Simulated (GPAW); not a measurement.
**A GW chain in GPAW: TlBr (Pm-3m)**

Wanted: ground state, empty states, screening and self-energy for TlBr (Pm-3m).

Method: PBE and many-body steps on it, plane waves, in GPAW 26.7.0.

## (1) Set-up

The structure is cubic, space group Pm-3m (No. 221). Conventional cell: a = 3.980 Å, b = 3.980 Å, c = 3.980 Å, α = 90.00°, β = 90.00°, γ = 90.00°. Nearest to Tl lie 8 Br at 3.45 Å. Nearest to Br lie 8 Tl at 3.45 Å. Farther neighbours and most contacts between anions are not listed.

The cell and positions come from the Crystallography Open Database and are kept as given unless a step says otherwise. Spin-orbit coupling is left out unless a step names it.

## (2) Ground state

This step: GPAW 26.7.0; DFT, PBE, plane waves, PAW.

The ground-state density comes first.

File run.py:

```python
import json
import numpy as np
from gpaw.mpi import world
from ase import Atoms
from gpaw import GPAW, PW, FermiDirac

atoms = Atoms(['Tl', 'Br'],
    cell=[[3.9800000000, 0.0000000000, 0.0000000000],
      [0.0000000000, 3.9800000000, 0.0000000000],
      [0.0000000000, 0.0000000000, 3.9800000000]],
    scaled_positions=[[0.0000000000, 0.0000000000, 0.0000000000],
      [0.5000000000, 0.5000000000, 0.5000000000]],
    pbc=(True, True, True))
calc = GPAW(mode=PW(450),
    xc='PBE',
    kpts={'size': (6, 6, 6), 'gamma': True},
    occupations=FermiDirac(0.001),
    nbands=-7,
    convergence={'density': 1e-6, 'bands': -3},
    maxiter=100,
    txt='gs.txt')
atoms.calc = calc
res = {'energy': atoms.get_potential_energy()}
kpts = calc.get_ibz_k_points()
res['kpts'] = kpts
res['eigenvalues'] = [calc.get_eigenvalues(kpt=k) for k in range(len(kpts))]
res['n_electrons'] = calc.get_number_of_electrons()
calc.write('gs.gpw')

if world.rank == 0:
    with open('result.json', 'w') as f:
        json.dump(res, f, default=lambda x: x.tolist())
```

Launch:

```
> mpirun -n 4 gpaw python run.py
```

Numbers of over 12 decimals in the logs are rounded to 6 here.

The log of the run:

```text
__  _  _
 | _ |_)|_||  |
 |__||  | ||/\| - 26.7.0

Input parameters:
  mode=PW(ecut=450.000000),
  convergence={'density': 1e-06, 'bands': -3},
  kpts=MonkhorstPack(size=(6, 6, 6), gamma=True),
  maxiter=100,
  nbands=-7,
  occupations=Occupations(name='fermi-dirac', width=0.001, fixmagmom=False),
  xc=XC(name='PBE')
  [... matrices ...]
Diagonalizing LCAO Hamiltonian
Converting LCAO to pw mode
   .---------.
  /|         |
 * |         |
 | |   Br    |
 | |         |
 | .---------.
 |/         /
 Tl--------*

Atoms  # Å, Bohr magnetons
|   | symbol |        x |        y |        z |    initial magnetic moments |
| 0 |     Tl | 0.000000 | 0.000000 | 0.000000 | ( 0.0000,  0.0000,  0.0000) |
| 1 |     Br | 1.990000 | 1.990000 | 1.990000 | ( 0.0000,  0.0000,  0.0000) |

Unit cell  # Å
| periodic |        x |        y |        z |  lengths |    angles |
|      yes | 3.980000 | 0.000000 | 0.000000 | 3.980000 | 90.000000 |
|      yes | 0.000000 | 3.980000 | 0.000000 | 3.980000 | 90.000000 |
|      yes | 0.000000 | 0.000000 | 3.980000 | 3.980000 | 90.000000 |

Number of symmetries: 48
Symmetry operations  # r_c * U_cc + t_c -> r_c
|    | kind |            matrix            |
|  0 |  E   |  1, 0, 0,  0, 1, 0,  0, 0, 1 |
|  1 |  σ   |  1, 0, 0,  0, 1, 0,  0, 0,-1 |
|  2 |  σ   |  1, 0, 0,  0, 0, 1,  0, 1, 0 |
|  3 |  C4  |  1, 0, 0,  0, 0, 1,  0,-1, 0 |
|  4 |  C4  |  1, 0, 0,  0, 0,-1,  0, 1, 0 |
|  5 |  σ   |  1, 0, 0,  0, 0,-1,  0,-1, 0 |
|  6 |  σ   |  1, 0, 0,  0,-1, 0,  0, 0, 1 |
|  7 |  C2  |  1, 0, 0,  0,-1, 0,  0, 0,-1 |
|  8 |  σ   |  0, 1, 0,  1, 0, 0,  0, 0, 1 |
|  9 |  C2  |  0, 1, 0,  1, 0, 0,  0, 0,-1 |
| 10 |  C3  |  0, 1, 0,  0, 0, 1,  1, 0, 0 |
| 11 |  S6  |  0, 1, 0,  0, 0, 1, -1, 0, 0 |
| 12 |  S6  |  0, 1, 0,  0, 0,-1,  1, 0, 0 |
| 13 |  C3  |  0, 1, 0,  0, 0,-1, -1, 0, 0 |
| 14 |  C4  |  0, 1, 0, -1, 0, 0,  0, 0, 1 |
| 15 |  S4  |  0, 1, 0, -1, 0, 0,  0, 0,-1 |
| 16 |  C3  |  0, 0, 1,  1, 0, 0,  0, 1, 0 |
| 17 |  S6  |  0, 0, 1,  1, 0, 0,  0,-1, 0 |
| 18 |  σ   |  0, 0, 1,  0, 1, 0,  1, 0, 0 |
| 19 |  C4  |  0, 0, 1,  0, 1, 0, -1, 0, 0 |
| 20 |  C2  |  0, 0, 1,  0,-1, 0,  1, 0, 0 |
| 21 |  S4  |  0, 0, 1,  0,-1, 0, -1, 0, 0 |
| 22 |  S6  |  0, 0, 1, -1, 0, 0,  0, 1, 0 |
| 23 |  C3  |  0, 0, 1, -1, 0, 0,  0,-1, 0 |
| 24 |  S6  |  0, 0,-1,  1, 0, 0,  0, 1, 0 |
| 25 |  C3  |  0, 0,-1,  1, 0, 0,  0,-1, 0 |
| 26 |  C4  |  0, 0,-1,  0, 1, 0,  1, 0, 0 |
| 27 |  σ   |  0, 0,-1,  0, 1, 0, -1, 0, 0 |
| 28 |  S4  |  0, 0,-1,  0,-1, 0,  1, 0, 0 |
| 29 |  C2  |  0, 0,-1,  0,-1, 0, -1, 0, 0 |
| 30 |  C3  |  0, 0,-1, -1, 0, 0,  0, 1, 0 |
| 31 |  S6  |  0, 0,-1, -1, 0, 0,  0,-1, 0 |
| 32 |  C4  |  0,-1, 0,  1, 0, 0,  0, 0, 1 |
| 33 |  S4  |  0,-1, 0,  1, 0, 0,  0, 0,-1 |
| 34 |  S6  |  0,-1, 0,  0, 0, 1,  1, 0, 0 |
| 35 |  C3  |  0,-1, 0,  0, 0, 1, -1, 0, 0 |
| 36 |  C3  |  0,-1, 0,  0, 0,-1,  1, 0, 0 |
| 37 |  S6  |  0,-1, 0,  0, 0,-1, -1, 0, 0 |
| 38 |  σ   |  0,-1, 0, -1, 0, 0,  0, 0, 1 |
| 39 |  C2  |  0,-1, 0, -1, 0, 0,  0, 0,-1 |
| 40 |  σ   | -1, 0, 0,  0, 1, 0,  0, 0, 1 |
| 41 |  C2  | -1, 0, 0,  0, 1, 0,  0, 0,-1 |
| 42 |  C2  | -1, 0, 0,  0, 0, 1,  0, 1, 0 |
| 43 |  S4  | -1, 0, 0,  0, 0, 1,  0,-1, 0 |
| 44 |  S4  | -1, 0, 0,  0, 0,-1,  0, 1, 0 |
| 45 |  C2  | -1, 0, 0,  0, 0,-1,  0,-1, 0 |
| 46 |  C2  | -1, 0, 0,  0,-1, 0,  0, 0, 1 |
| 47 |  i   | -1, 0, 0,  0,-1, 0,  0, 0,-1 |

BZ-sampling:
  Number of BZ points: 216
  Number of IBZ points: 20

  Monkhorst-Pack size: [6, 6, 6]
  Monkhorst-Pack shift: [0.083333, 0.083333, 0.083333]

K-points  # in reciprocal-cell coordinates
|     |                                coordinates |     weight |
|   0 | (  0.00000000,   0.00000000,   0.00000000) | 0.00462963 |
|   1 | (  0.16666667,   0.00000000,   0.00000000) | 0.02777778 |
|   2 | (  0.16666667,   0.16666667,   0.00000000) | 0.05555556 |
|   3 | (  0.16666667,   0.16666667,   0.16666667) | 0.03703704 |
|   4 | (  0.33333333,   0.00000000,   0.00000000) | 0.02777778 |
|   5 | (  0.33333333,   0.16666667,   0.00000000) | 0.11111111 |
|   6 | (  0.33333333,   0.16666667,   0.16666667) | 0.11111111 |
|   7 | (  0.33333333,   0.33333333,   0.00000000) | 0.05555556 |
|   8 | (  0.33333333,   0.33333333,   0.16666667) | 0.11111111 |
|   9 | (  0.33333333,   0.33333333,   0.33333333) | 0.03703704 |
| ... |                                            |            |
|  19 | (  0.50000000,   0.50000000,   0.50000000) | 0.00462963 |

Plane wave coefficients: 1406
Cutoff: 450.000000 eV

Spin-components: 1 (collinear spins)
Bands:           17
Projectors:      11
Spin-degeneracy: 2
Datatype:        complex128

  Storage: CPU
  Wave functions: 7_382_080 bytes (1_845_520 per core)
  Projectors: 9_553_280 bytes (2_388_320 per core)
  [... matrices ...]
Parallelization:
  kpt:    4
  domain: 1
  band:   1

Density:
  Valence electrons: 20.0
  Components: 1
  Grid points: [20 20 20]
  Charge: 0.0  # |e|

Potential:
  Grid points: [20 20 20]

species:
  Tl:
    name:    Thallium
    Z:       81.0
    valence: 13
    core:    68
    charge:  0.0  # [|e|]
    compensation charges:
      type: gauss
      rc: 0.38  # [Å]
      lmax: 2
    cutoffs:
      filter: 2.11  # [Å]
      core: 2.55  # [Å]
    projectors
    | kind |    occ | energy [eV] | rcut [Å] |
    |   6s |  2.000 |      -9.493 |    1.212 |
    |   6p |  1.000 |      -2.379 |    1.270 |
    |   5d | 10.000 |     -15.517 |    1.191 |
    |    s |        |      17.718 |    1.212 |
    |    p |        |      24.832 |    1.270 |
    |    d |        |      11.695 |    1.191 |

    Using partial waves for Tl as LCAO basis

  Br:
    name:    Bromine
    Z:       35.0
    valence: 7
    core:    28
    charge:  0.0  # [|e|]
    compensation charges:
      type: gauss
      rc: 0.35  # [Å]
      lmax: 2
    cutoffs:
      filter: 1.98  # [Å]
      core: 2.38  # [Å]
    projectors
    | kind |    occ | energy [eV] | rcut [Å] |
    |   4s |  2.000 |     -20.121 |    1.111 |
    |   4p |  5.000 |      -7.861 |    1.111 |
    |    s |        |       7.091 |    1.111 |
    |    p |        |      19.351 |    1.111 |
    |    d |        |       0.000 |    1.111 |

    Using partial waves for Br as LCAO basis

Reference energy: -620947.228001  # eV

eigensolver:
  PPCG
  Converge bands: -3
  niter=2

density mixing:
  MSR1-Mixer
  Pratt-step length: 0.05
  Maximum mixing coefficient: 0.75
  Old densities: 10
  SVD Regularization: 0.005
  Good broyden scale: 1.0
  Trust region scale: 1.0
  Backstep threshold: 4.0
  History deletion threshold: 6.0
  Fourier metric: weight=20.0, sigma=0.015

occupation numbers:
  Fermi-Dirac:
    width: 0.0010  # eV

poisson solver:
  ecut: 3600.000000  # eV

xc functional:
  name: PBE with 2 nearest neighbor stencil

Initialization done in: 0.827 s

convergence criteria:
- Maximum integral of absolute [dens]ity change: 1e-06 electrons / valence electron
- Maximum [total energy] change in last 3 cyles: 0.0005 eV / valence electron
- Maximum integral of absolute [eigenst]ate change: 4e-08 eV^2 / valence electron
maximum number of iterations: 100

SCF iterations
|iter     |     time |      energy | eigst |  dens |
|iter:   1|  |   -5.966665 | +1.35 |       |
|iter:   2|  |   -5.915345 | +0.17 | -1.36 |
|iter:   3|  |   -5.725347 | -0.73 | -1.40 |
|iter:   4|  |   -5.725189 | -2.68 | -1.97 |
|iter:   5|  |   -5.725538c| -4.28 | -2.38 |
|iter:   6|  |   -5.725566c| -5.74 | -3.22 |
|iter:   7|  |   -5.725570c| -6.73 | -3.72 |
|iter:   8|  |   -5.725570c| -7.95c| -4.64 |
|iter:   9|  |   -5.725570c| -8.03c| -5.23 |
|iter:  10|  |   -5.725570c| -8.84c| -5.99 |
|iter:  11|  |   -5.725570c| -9.32c| -6.74c|

Converged in 11 steps
SCF loop duration: 1.590 s (0.145 s/step)
Energy contributions relative to reference atoms: (reference = -620947.228001)
  [... matrices ...]
Energy contributions:
  Kinetic:          13.714409
  Coulomb:         -14.036950
  Zero:              0.053438
  External:          0.000000
  Xc:               -5.456467
  Entropy:          -0.000000
  Spinorbit:         0.000000
  ----------------------------
  Free energy:      -5.725570
  Extrapolated:     -5.725570

dipole moment: (-16.492910, -16.492910, -16.492910)  # |e|*Ang

Fermi level: 4.020
Eigenvalues  # (at kpt = [0.000, 0.000, 0.000])
| band index |      eig [eV] | occ [0-2] |
|          0 |       -10.580 |     2.000 |
|        ... |               |           |
|          2 |        -6.948 |     2.000 |
|          3 |        -6.774 |     2.000 |
|          4 |        -6.774 |     2.000 |
|          5 |        -6.774 |     2.000 |
|          6 |        -1.454 |     2.000 |
|          7 |         1.839 |     2.000 |
|          8 |         1.839 |     2.000 |
|          9 |         1.839 |     2.000 |
|         10 |        10.163 |     0.000 |
|         11 |        10.163 |     0.000 |
|         12 |        10.334 |     0.000 |
|         13 |        10.334 |     0.000 |
|         14 |        10.334 |     0.000 |
|         15 |        14.352 |     0.000 |
|         16 |        16.611 |     0.000 |

Gap: 1.811 eV
Transition (v -> c):
  (s=0, k=10, n=9, [0.50, 0.00, 0.00]) -> (s=0, k=10, n=10, [0.50, 0.00, 0.00])
No difference between direct/indirect transitions
# Writing to gs.gpw (mode='')
  [... matrices ...]
```

Wall time 3.9 s (4 MPI ranks of Arm Neoverse V2, shared host); peak memory 0.58 GiB.

Numbers from this step:

| Quantity | Value |
| --- | --- |
| total energy | -5.726 eV |
| gap | 1.811 eV |
| k of the valence top | 0.5, 0, 0 |
| k of the conduction bottom | 0.5, 0, 0 |
| least direct gap | 1.811 eV |

The gap is direct, at (0.500, 0.000, 0.000).

## (3) Bands along the symmetry lines

Levels along a band path, at the cheap level, show where the edges lie and whether the meshes to come will hold them.

File run.py:

```python
import json
import numpy as np
from gpaw.mpi import world
from gpaw import GPAW

path = [[0.000000, 0.000000, 0.000000],
    [0.000000, 0.062500, 0.000000],
    [0.000000, 0.125000, 0.000000],
    [0.000000, 0.187500, 0.000000],
    [0.000000, 0.250000, 0.000000],
    [0.000000, 0.312500, 0.000000],
    [0.000000, 0.375000, 0.000000],
    [0.000000, 0.437500, 0.000000],
    [0.000000, 0.500000, 0.000000],
    [0.062500, 0.500000, 0.000000],
    [0.125000, 0.500000, 0.000000],
    [0.187500, 0.500000, 0.000000],
    [0.250000, 0.500000, 0.000000],
    [0.312500, 0.500000, 0.000000],
    [0.375000, 0.500000, 0.000000],
    [0.437500, 0.500000, 0.000000],
    [0.500000, 0.500000, 0.000000],
    [0.437500, 0.437500, 0.000000],
    [0.375000, 0.375000, 0.000000],
    [0.312500, 0.312500, 0.000000],
    [0.250000, 0.250000, 0.000000],
    [0.187500, 0.187500, 0.000000],
    [0.125000, 0.125000, 0.000000],
    [0.062500, 0.062500, 0.000000],
    [0.000000, 0.000000, 0.000000],
    [0.062500, 0.062500, 0.062500],
    [0.125000, 0.125000, 0.125000],
    [0.187500, 0.187500, 0.187500],
    [0.250000, 0.250000, 0.250000],
    [0.312500, 0.312500, 0.312500],
    [0.375000, 0.375000, 0.375000],
    [0.437500, 0.437500, 0.437500],
    [0.500000, 0.500000, 0.500000],
    [0.437500, 0.500000, 0.437500],
    [0.375000, 0.500000, 0.375000],
    [0.312500, 0.500000, 0.312500],
    [0.250000, 0.500000, 0.250000],
    [0.187500, 0.500000, 0.187500],
    [0.125000, 0.500000, 0.125000],
    [0.062500, 0.500000, 0.062500],
    [0.000000, 0.500000, 0.000000],
    [0.500000, 0.500000, 0.500000],
    [0.500000, 0.500000, 0.437500],
    [0.500000, 0.500000, 0.375000],
    [0.500000, 0.500000, 0.312500],
    [0.500000, 0.500000, 0.250000],
    [0.500000, 0.500000, 0.187500],
    [0.500000, 0.500000, 0.125000],
    [0.500000, 0.500000, 0.062500],
    [0.500000, 0.500000, 0.000000]]
calc = GPAW('gs.gpw').fixed_density(kpts=path,
    symmetry='off',
    nbands=20,
    convergence={'bands': 16},
    txt='bands.txt')
res = {}
kpts = calc.get_ibz_k_points()
res['kpts'] = kpts
res['eigenvalues'] = [calc.get_eigenvalues(kpt=k) for k in range(len(kpts))]
res['n_electrons'] = calc.get_number_of_electrons()

if world.rank == 0:
    with open('result.json', 'w') as f:
        json.dump(res, f, default=lambda x: x.tolist())
```

Launch:

```
> mpirun -n 4 gpaw python run.py
```

The log of the run:

```text
Diagonalizing LCAO Hamiltonian
Converting LCAO to pw mode
convergence criteria:
- Maximum integral of absolute [eigenst]ate change: 4e-08 eV^2 / valence electron
maximum number of iterations: 100

SCF iterations
|iter     |     time |      energy | eigst |  dens |
|iter:   1|  |             | +1.80 |       |
|iter:   2|  |             | +0.63 |       |
|iter:   3|  |             | -0.25 |       |
[...]
|iter:   9|  |             | -6.13 |       |
|iter:  10|  |             | -6.92 |       |
|iter:  11|  |             | -7.42c|       |
SCF steps: 11
  __  _  _
 | _ |_)|_||  |
 |__||  | ||/\| - 26.7.0

Input parameters:
  mode=PW(ecut=450.000000),
  convergence={'bands': 16},
  gpts=array([20, 20, 20]),
  kpts=KPoints(kpts=array([[0.    , 0.    , 0.    ],
         [0.    , 0.0625, 0.    ],
         [0.    , 0.125 , 0.    ],
         [0.    , 0.1875, 0.    ],
         [0.    , 0.25  , 0.    ],
         [0.    , 0.3125, 0.    ],
         [0.    , 0.375 , 0.    ],
         [0.    , 0.4375, 0.    ],
[...]
[0.0625, 0.5   , 0.    ],
[...]
[0.1875, 0.5   , 0.    ],
[...]
[0.3125, 0.5   , 0.    ],
[...]
[0.4375, 0.5   , 0.    ],
[...]
[0.4375, 0.4375, 0.    ],
[...]
[0.3125, 0.3125, 0.    ],
[...]
[0.1875, 0.1875, 0.    ],
[...]
[0.0625, 0.0625, 0.    ],
[...]
[0.0625, 0.0625, 0.0625],
[...]
[0.1875, 0.1875, 0.1875],
[...]
[0.3125, 0.3125, 0.3125],
[...]
[0.4375, 0.4375, 0.4375],
[...]
[0.4375, 0.5   , 0.4375],
[...]
[0.3125, 0.5   , 0.3125],
[...]
[0.1875, 0.5   , 0.1875],
[...]
[0.0625, 0.5   , 0.0625],
[...]
[0.5   , 0.5   , 0.4375],
[...]
[0.5   , 0.5   , 0.3125],
         [0.5   , 0.5   , 0.25  ],
         [0.5   , 0.5   , 0.1875],
         [0.5   , 0.5   , 0.125 ],
         [0.5   , 0.5   , 0.0625],
         [0.5   , 0.5   , 0.    ]])),
  maxiter=100,
  nbands=20,
  occupations=Occupations(name='fermi-dirac', width=0.001, fixmagmom=False),
  parallel={},
  symmetry=Symmetry(point_group=False, time_reversal=False),
  xc=XC(name='PBE')
  [... matrices ...]
timing:  # [seconds]
  Total: 0.021  # ━━━━━━━━━━━━━━━━━━━━━━━━━━━━━━━━━━━━━━━━━━━━━━━━━━━━━━━━━━━
```

Elapsed: 5.5 s, on 4 MPI ranks; peak memory 0.66 GiB.

Numbers from this step:

* gap: 1.811 eV
* k of the valence top: 0, 0.5, 0
* k of the conduction bottom: 0, 0.5, 0
* least direct gap: 1.811 eV

The gap is 1.811 eV, as in the run before at this level.

Electronic bands along the path, in eV, zero at the top of the highest filled band:

```
    point  band 7  band 8  band 9  band 10  band 11  band 12  band 13  band 14
        Γ   -4.63   -1.33   -1.33    -1.33     6.99     6.99     7.16     7.16
  halfway   -5.09   -1.10   -1.10    -0.94     4.04     6.42     6.42     7.37
        X   -5.53   -0.83   -0.83     0.00     1.81     5.71     5.71     7.99
  halfway   -4.99   -2.13   -1.12    -0.79     3.35     5.06     6.33     8.65
        M   -3.72   -2.96   -2.96    -0.75     4.82     4.82     7.32     7.67
  halfway   -4.97   -2.22   -0.95    -0.38     3.58     5.39     6.43     8.62
        Γ   -4.63   -1.33   -1.33    -1.33     6.99     6.99     7.16     7.16
  halfway   -4.72   -1.88   -1.88    -0.58     4.40     4.40     4.86     9.97
        R   -2.71   -1.95   -1.95    -1.95     2.09     2.09     2.09    12.79
  halfway   -4.46   -2.10   -1.46    -1.40     3.43     3.59     5.77     9.74
        X   -5.53   -0.83   -0.83     0.00     1.81     5.71     5.71     7.99
jump to R   -2.71   -1.95   -1.95    -1.95     2.09     2.09     2.09    12.79
  halfway   -3.31   -2.53   -2.53    -1.41     3.37     3.37     4.08     9.68
        M   -3.72   -2.96   -2.96    -0.75     4.82     4.82     7.32     7.67
```

The electronic bands as a text plot (rows in eV, shown from -8.0 to 7.2 only):

```
    6.8 |+++         +  +++   +++++                             +
    6.2 |+  +++    ++      +++ +++ +++               +++       +
    5.6 | +    ++++         ++++                    +   ++
    5.0 |  +       +++++++++         ++++++           ++      + +
    4.3 |   +        +  ++    +         ++        ++ +       + +
    3.7 |                 ++++            +++    +  +         +
    3.1 |    +     ++                      ++    +++ +++    ++
    2.4 |     +   +                          +  ++        ++
    1.8 |      +++                            ++        ++
    1.2 |
    0.5 |
   -0.1 |     *****         **        **                **
   -0.7 |   ********************     *  **           *****     **
   -1.4 |****     * *     *   ********    *       ******    ***
   -2.0 |          ***      ***       ****************    **
   -2.6 |            ** ****                 ****         *******
   -3.3 |              *                         *          ***
   -3.9 |             ****                 **     **           **
   -4.5 |**          *    *    ******   ***         *
   -5.2 |  ****   ***      ****      ***             ****
   -5.8 |      ***                                       *
   -6.4 |
   -7.1 |
   -7.7 |
         Γ      X      M          Γ            R        X|R     M
```

## (4) Empty states on the mesh, 4×4×4 mesh, 947 bands

The sums over transitions need many empty states on a uniform mesh; this step solves for them.

File run.py:

```python
import json
import numpy as np
from gpaw.mpi import world
from gpaw import GPAW

calc = GPAW('gs.gpw').fixed_density(kpts={'size': (4, 4, 4), 'gamma': True},
    parallel={'domain': 1, 'band': 1},
    txt='nscf.txt')
calc.diagonalize_full_hamiltonian(nbands=947)
calc.write('full.gpw', mode='all')
res = {}
kpts = calc.get_ibz_k_points()
res['kpts'] = kpts
res['eigenvalues'] = [calc.get_eigenvalues(kpt=k) for k in range(len(kpts))]
res['n_electrons'] = calc.get_number_of_electrons()

if world.rank == 0:
    with open('result.json', 'w') as f:
        json.dump(res, f, default=lambda x: x.tolist())
```

Launch:

```
> mpirun -n 4 gpaw python run.py
```

The log of the run:

```text
Diagonalizing LCAO Hamiltonian
Converting LCAO to pw mode
convergence criteria:
- Maximum integral of absolute [eigenst]ate change: 4e-08 eV^2 / valence electron
maximum number of iterations: 100

SCF iterations
|iter     |     time |      energy | eigst |  dens |
|iter:   1|  |             | +1.07 |       |
|iter:   2|  |             | +0.19 |       |
|iter:   3|  |             | -0.20 |       |
[...]
|iter:   7|  |             | -5.45 |       |
|iter:   8|  |             | -6.47 |       |
|iter:   9|  |             | -7.52c|       |
SCF steps: 9
  __  _  _
 | _ |_)|_||  |
 |__||  | ||/\| - 26.7.0

Input parameters:
  mode=PW(ecut=450.000000),
  convergence={'density': 1e-06, 'bands': -3},
  gpts=array([20, 20, 20]),
  kpts=MonkhorstPack(size=(4, 4, 4), gamma=True),
  maxiter=100,
  nbands=17,
  occupations=Occupations(name='fermi-dirac', width=0.001, fixmagmom=False),
  parallel={'domain': 1, 'band': 1},
  xc=XC(name='PBE')
Matrix size: 1357x1357
# Writing to full.gpw (mode='all')
  [... matrices ...]

timing:  # [seconds]
  Total: 11.765  # ━━━━━━━━━━━━━━━━━━━━━━━━━━━━━━━━━━━━━━━━━━━━━━━━━━━━━━━━━━
```

The job ended after 15 s (4 MPI ranks; peak memory 1.3 GiB).

Numbers from this step:

```yaml
gap: 1.811 eV
k_of_the_valence_top: 0.5, 0, 0
k_of_the_conduction_bottom: 0.5, 0, 0
least_direct_gap: 1.811 eV
k_points_computed: 10
lowest_point_of_the_top_converged_band_above_the_valence_top: 339.4476 eV
```

On this mesh the gap is 1.811 eV.

[end of part 1 of 2]

[Paths, hosts, dates, memory and timing lines, banners, echoed tables and standing remarks are left out of the program output.]

[Logs are printed without paths, hosts, clocks, repeated set-up lines and the standing remarks that a program may print on its own settings, such as how far it seeks lower states.]

[Runs of the session that timed out or met a known fault of the program may be left out.]

[Hosts, paths, dates, database ids (printed as entryN), source tags and the programs' standing remarks are cut or masked in the printed files.]
